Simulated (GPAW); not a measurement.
# Core-hole calculation of the Si K edge in SiOs (Pm-3m)

How does the Si K edge of SiOs (Pm-3m) move when the bonds are compressed or stretched?

Calculated with GPAW 26.7.0; X-ray absorption from dipole matrix elements to empty bands, plane-wave PAW LDA, without spin-orbit coupling.

## 1. Starting point

Symmetry: Pm-3m, No. 221, cubic system. Conventional cell: a = 2.938 Å, b = 2.938 Å, c = 2.938 Å, α = 90.00°, β = 90.00°, γ = 90.00°. Nearest to Os lie 8 Si at 2.54 Å. Nearest to Si lie 8 Os at 2.54 Å. Farther neighbours are not listed.

As a file:

```
Os Si
1.0
     2.93779    0.00000    0.00000
     0.00000    2.93779    0.00000
     0.00000    0.00000    2.93779
Os Si
1 1
Direct
  0.00000 0.00000 0.00000
  0.50000 0.50000 0.50000
```

## 2. The field without a hole

A plain self-consistent run shows whether there is a gap, which decides the set-up of the core-hole run.

File scf.py:

```python
import numpy as np
from ase import Atoms
from ase.parallel import parprint, paropen
from gpaw import GPAW, PW, FermiDirac, Mixer, MixerDif, setup_paths
from gpaw.test import gen
setup_paths.insert(0, '.')
gen('Si', name='nch1s', xcname='LDA', corehole=(1, 0, 0), write_xml=True)
from gpaw.mpi import world
world.barrier()

atoms = Atoms('OsSi',
    cell=[[2.937789, 0, 0],
     [0, 2.937789, 0],
     [0, 0, 2.937789]],
    scaled_positions=[[0, 0, 0],
     [0.5, 0.5, 0.5]],
    pbc=True)
atoms.calc = calc = GPAW(legacy_gpaw=True, mode=PW(430), xc='LDA', setups={1: 'nch1s'},
    kpts={'size': (8, 8, 8), 'gamma': True}, occupations=FermiDirac(0.05),
    charge=0, mixer=Mixer(0.1, 5, 50), maxiter=150,
    convergence={'density': 0.0001}, txt='scf.txt')
energy = atoms.get_potential_energy() + calc.get_reference_energy()
ef = calc.get_fermi_level()
out = dict(energy=energy, fermi=ef, forces=atoms.get_forces().tolist())
parprint(f'all-electron energy {energy:.4f} eV, Fermi level {ef:.4f} eV')
ev = np.array([[calc.get_eigenvalues(k, s) for k in range(len(calc.get_ibz_k_points()))] for s in range(calc.get_number_of_spins())])
out['homo'], out['lumo'], out['counts'] = ev[ev < ef].max(), ev[ev > ef].min(), sorted(set((ev < ef).sum((0, 2)).tolist()))
out['filled'] = (ev[:, 0] < ef).sum(1).tolist()
import json
with paropen('out.json', 'w') as f:
    json.dump(out, f)
```

Run with:

```
$ OMP_NUM_THREADS=1 mpirun -n 2 gpaw python scf.py
```

Numbers of over 12 decimals in the logs are rounded to 6 here.

The log of the run:

```text
Input parameters:
  convergence: {density: 0.0001}
  kpts: {gamma: True,
         size: (8, 8, 8)}
  maxiter: 150
  mixer: {backend: pulay,
          beta: 0.1,
          method: separate,
          nmaxold: 5,
          weight: 50}
  mode: {ecut: 430.0,
         name: pw}
  occupations: {fixmagmom: False,
                name: fermi-dirac,
                width: 0.05}
  setups: {1: nch1s}

Initialize ...

[... PAW data sets ...]

Reference energy: -476515.864642  # eV

Spin-paired calculation

[... convergence settings ...]
Symmetries present (total): 48
  [... symmetry matrices ...]

512 k-points: 8 x 8 x 8 Monkhorst-Pack grid + [1/16,1/16,1/16]
35 k-points in the irreducible part of the Brillouin zone
       k-points in crystal coordinates                weights
   0:     0.00000000    0.00000000    0.00000000          1/512
   1:     0.12500000    0.00000000    0.00000000          6/512
   2:     0.12500000    0.12500000    0.00000000         12/512
   3:     0.12500000    0.12500000    0.12500000          8/512
   4:     0.25000000    0.00000000    0.00000000          6/512
   5:     0.25000000    0.12500000    0.00000000         24/512
   6:     0.25000000    0.12500000    0.12500000         24/512
   7:     0.25000000    0.25000000    0.00000000         12/512
   8:     0.25000000    0.25000000    0.12500000         24/512
   9:     0.25000000    0.25000000    0.25000000          8/512
          ...
  34:     0.50000000    0.50000000    0.50000000          1/512

Wave functions: Plane wave expansion
  Cutoff energy: 430.000 eV
  Number of coefficients (min, max): 480, 536
  Pulay-stress correction: 0.000000 eV/Ang^3 (de/decut=0.000000)
  Using FFTW library
  Wavefunction extrapolation:
    Improved wavefunction reuse through dual PAW basis

Occupation numbers: Fermi-Dirac:
  width: 0.0500  # eV

Eigensolver
   Davidson(niter=2)

Densities:
  Coarse grid: 15*15*15 grid
  Fine grid: 30*30*30 grid
  Total Charge: 0.000000

Density mixing:
  Method: separate
  Backend: pulay
  Linear mixing parameter: 0.1
  old densities: 5
  Width of damping distribution: 1.1
  Damping of long wavelength oscillations: 50

[... Hamiltonian set-up ...]
Number of atoms: 2
Number of atomic orbitals: 16
Number of bands in calculation: 15
Number of valence electrons: 18
Bands to converge: occupied

... initialized

Initializing position-dependent things.

Density initialized from atomic densities
Creating initial wave functions:
  15 bands from LCAO basis set

Positions:
   0 Os     0.000000    0.000000    0.000000    ( 0.0000,  0.0000,  0.0000)
   1 Si     1.468894    1.468894    1.468894    ( 0.0000,  0.0000,  0.0000)

Unit cell:
           periodic     x           y           z      points  spacing
  1. axis:    yes    2.937789    0.000000    0.000000    15     0.1959
  2. axis:    yes    0.000000    2.937789    0.000000    15     0.1959
  3. axis:    yes    0.000000    0.000000    2.937789    15     0.1959

  Lengths:   2.937789   2.937789   2.937789
  Angles:   90.000000  90.000000  90.000000

Effective grid spacing dv^(1/3) = 0.1959

iter:   1   -19.375518
iter:   2   -19.425932   -0.93  -1.29
iter:   3   -19.373748   -2.10  -1.33
iter:   4   -19.426468   -2.48  -1.76
iter:   5   -19.507175   -1.57  -1.95
iter:   6   -19.484011   -1.43  -1.62
iter:   7   -19.386805   -2.35  -1.73
iter:   8   -19.382272   -2.99  -2.30
iter:   9   -19.382286c  -4.50  -3.15
iter:  10   -19.382289c  -5.21  -3.23
iter:  11   -19.382154c  -5.37  -3.09
iter:  12   -19.382142c  -5.63  -3.47
iter:  13   -19.382142c  -7.04  -4.05c
iter:  14   -19.382141c  -7.40c -4.10c

Converged after 14 iterations.

Dipole moment: (-0.000000, -0.000000, -0.000000) |e|*Ang

Energy contributions relative to reference atoms: (reference = -476515.864642)

Kinetic:        +13.536130
Potential:      -10.361038
External:        +0.000000
XC:             -22.247256
Entropy (-ST):   -0.002780
Local:           -0.308588
SIC:             +0.000000
--------------------------
Free energy:    -19.383531
Extrapolated:   -19.382141

Showing only first 2 kpts
 Kpt  Band  Eigenvalues  Occupancy
  0     7     13.54071    1.99999
  0     8     13.54071    1.99999
  0     9     16.27242    0.00000
  0    10     16.27242    0.00000

  1     7     12.76175    2.00000
  1     8     13.60330    1.99998
  1     9     15.32078    0.00000
  1    10     17.25938    0.00000

Fermi level: 14.17958

No gap
No difference between direct/indirect transitions

Forces in eV/Ang:
  0 Os    0.00000    0.00000    0.00000
  1 Si   -0.00000   -0.00000    0.00000
Scalar-relativistic atomic LDA calculation for Si (Silicon, Z=14)
Core hole in 1s state (1s occupation: 2.0)
450 radial gridpoints.
|------------------------------------------------|
|------------------------------------------------|
[... the atom generator's iteration count ...]

Energy contributions:
-------------------------
Kinetic:     +289.200818
XC:           -19.595459
Potential:   -558.407745
-------------------------
Total:       -288.802385

state      eigenvalue         ekin         rmax
-----------------------------------------------
1s^2.0 :   -65.348349    92.179850        0.073
2s^2.0 :    -5.098251    13.047377        0.456
2p^6.0 :    -3.513548    12.237934        0.387
3s^2.0 :    -0.399754     1.628943        1.773
3p^2.0 :    -0.152955     1.030438        2.146
-----------------------------------------------
(units: Bohr and Hartree)

Generating PAW setup
Kinetic energy of the core from tauc = 284.492433
Cutoffs:
rc(s)=2.000
rc(p)=2.000
rc(d)=2.000
rc(vbar)=1.800
rc(comp)=2.000
rc(nct)=2.000

Kinetic energy of the core states: 283.882055
Charge: 0.0
Core electrons: 10.0
Valence electrons: 4.0
Pseudo-core charge: 0.185992
Shape function alpha=2.500
Pseudo-electron charge 4.425116
state    eigenvalue         norm
--------------------------------
3s(2) :    -0.399754     1.114161
*s    :     0.600246
3p(2) :    -0.152955     1.005401
*p    :     0.847045
*d    :     0.000000
--------------------------------

Diagonalizing with gridspacing h=0.050

state   all-electron     PAW
-------------------------------
3s:      -0.399754    -0.399911
3p:      -0.152955    -0.153089
*d:                    0.032715
*f:                    0.069217
-------------------------------
all-electron energy -476535.2468 eV, Fermi level 14.1796 eV
```

Elapsed: 4 s, on 2 MPI ranks of Arm Neoverse V2, shared host; peak memory 0.16 GiB; 7.9 s of CPU time.

The mesh shows no gap, so the system is treated as a metal and the core electron is put at the Fermi level (neutral cell).

## 3. Supercell without a hole, the energy reference

The photon energy needs a difference of total energies, so the cell and mesh of the coming hole run are first run without a hole.

Edit scf.py of step 2 so:

```diff
@@ -10,11 +10,25 @@
 
-atoms = Atoms('OsSi',
-    cell=[[2.937789, 0, 0],
-     [0, 2.937789, 0],
-     [0, 0, 2.937789]],
+atoms = Atoms('Os8Si8',
+    cell=[[5.875578, 0, 0],
+     [0, 5.875578, 0],
+     [0, 0, 5.875578]],
     scaled_positions=[[0, 0, 0],
-     [0.5, 0.5, 0.5]],
+     [0, 0, 0.5],
+     [0, 0.5, 0],
+     [0.5, 0, 0],
+     [0, 0.5, 0.5],
+     [0.5, 0, 0.5],
+     [0.5, 0.5, 0],
+     [0.5, 0.5, 0.5],
+     [0.25, 0.25, 0.25],
+     [0.25, 0.25, 0.75],
+     [0.25, 0.75, 0.25],
+     [0.75, 0.25, 0.25],
+     [0.25, 0.75, 0.75],
+     [0.75, 0.25, 0.75],
+     [0.75, 0.75, 0.25],
+     [0.75, 0.75, 0.75]],
     pbc=True)
-atoms.calc = calc = GPAW(legacy_gpaw=True, mode=PW(430), xc='LDA', setups={1: 'nch1s'},
-    kpts={'size': (8, 8, 8), 'gamma': True}, occupations=FermiDirac(0.05),
+atoms.calc = calc = GPAW(legacy_gpaw=True, mode=PW(430), xc='LDA', setups={8: 'nch1s'},
+    kpts={'size': (4, 4, 4), 'gamma': True}, occupations=FermiDirac(0.1),
     charge=0, mixer=Mixer(0.1, 5, 50), maxiter=150,
```

The log of the run:

```text
Input parameters:
  convergence: {density: 0.0001}
  kpts: {gamma: True,
         size: (4, 4, 4)}
  maxiter: 150
  mixer: {backend: pulay,
          beta: 0.1,
          method: separate,
          nmaxold: 5,
          weight: 50}
  mode: {ecut: 430.0,
         name: pw}
  occupations: {fixmagmom: False,
                name: fermi-dirac,
                width: 0.1}
  setups: {8: nch1s}

Initialize ...

[...]
3s(2) :    -0.399754     1.114161
*s    :     0.600246
3p(2) :    -0.152955     1.005401
*p    :     0.847045
*d    :     0.000000
--------------------------------

Diagonalizing with gridspacing h=0.050

state   all-electron     PAW
-------------------------------
3s:      -0.399754    -0.399911
3p:      -0.152955    -0.153089
*d:                    0.032715
*f:                    0.069217
-------------------------------
all-electron energy -3812281.9739 eV, Fermi level 14.1463 eV
[key lines of the parts left out:]
Converged after 30 iterations.
Dipole moment: (-0.000035, -0.000035, -0.000035) |e|*Ang
Free energy:   -155.100121
Fermi level: 14.14630
```

Run time: 2.2 min. Hardware: 2 MPI ranks; peak memory 0.33 GiB.

Reference energy: -3812281.974 eV with the cores included.

(Continued in part 2 of 3.)

[Banner, clock and machine lines of the logs are left out without a mark of their own.]

[Logs are printed without paths, hosts, clocks, repeated set-up lines and the standing remarks that a program may print on its own settings, such as how far it seeks lower states.]

[Hosts, paths, dates, database ids (printed as entryN), source tags and the programs' standing remarks are cut or masked in the printed files.]

[Lists of maxima count a maximum above −3 eV only where it reaches 4 % of the highest in the window and stands out from its surroundings by 2 % of it (1.5 % where it reaches 55 %); shoulders and weaker maxima are passed over, and of the rest the first, up to two pre-edge ones and the few strongest are named.]
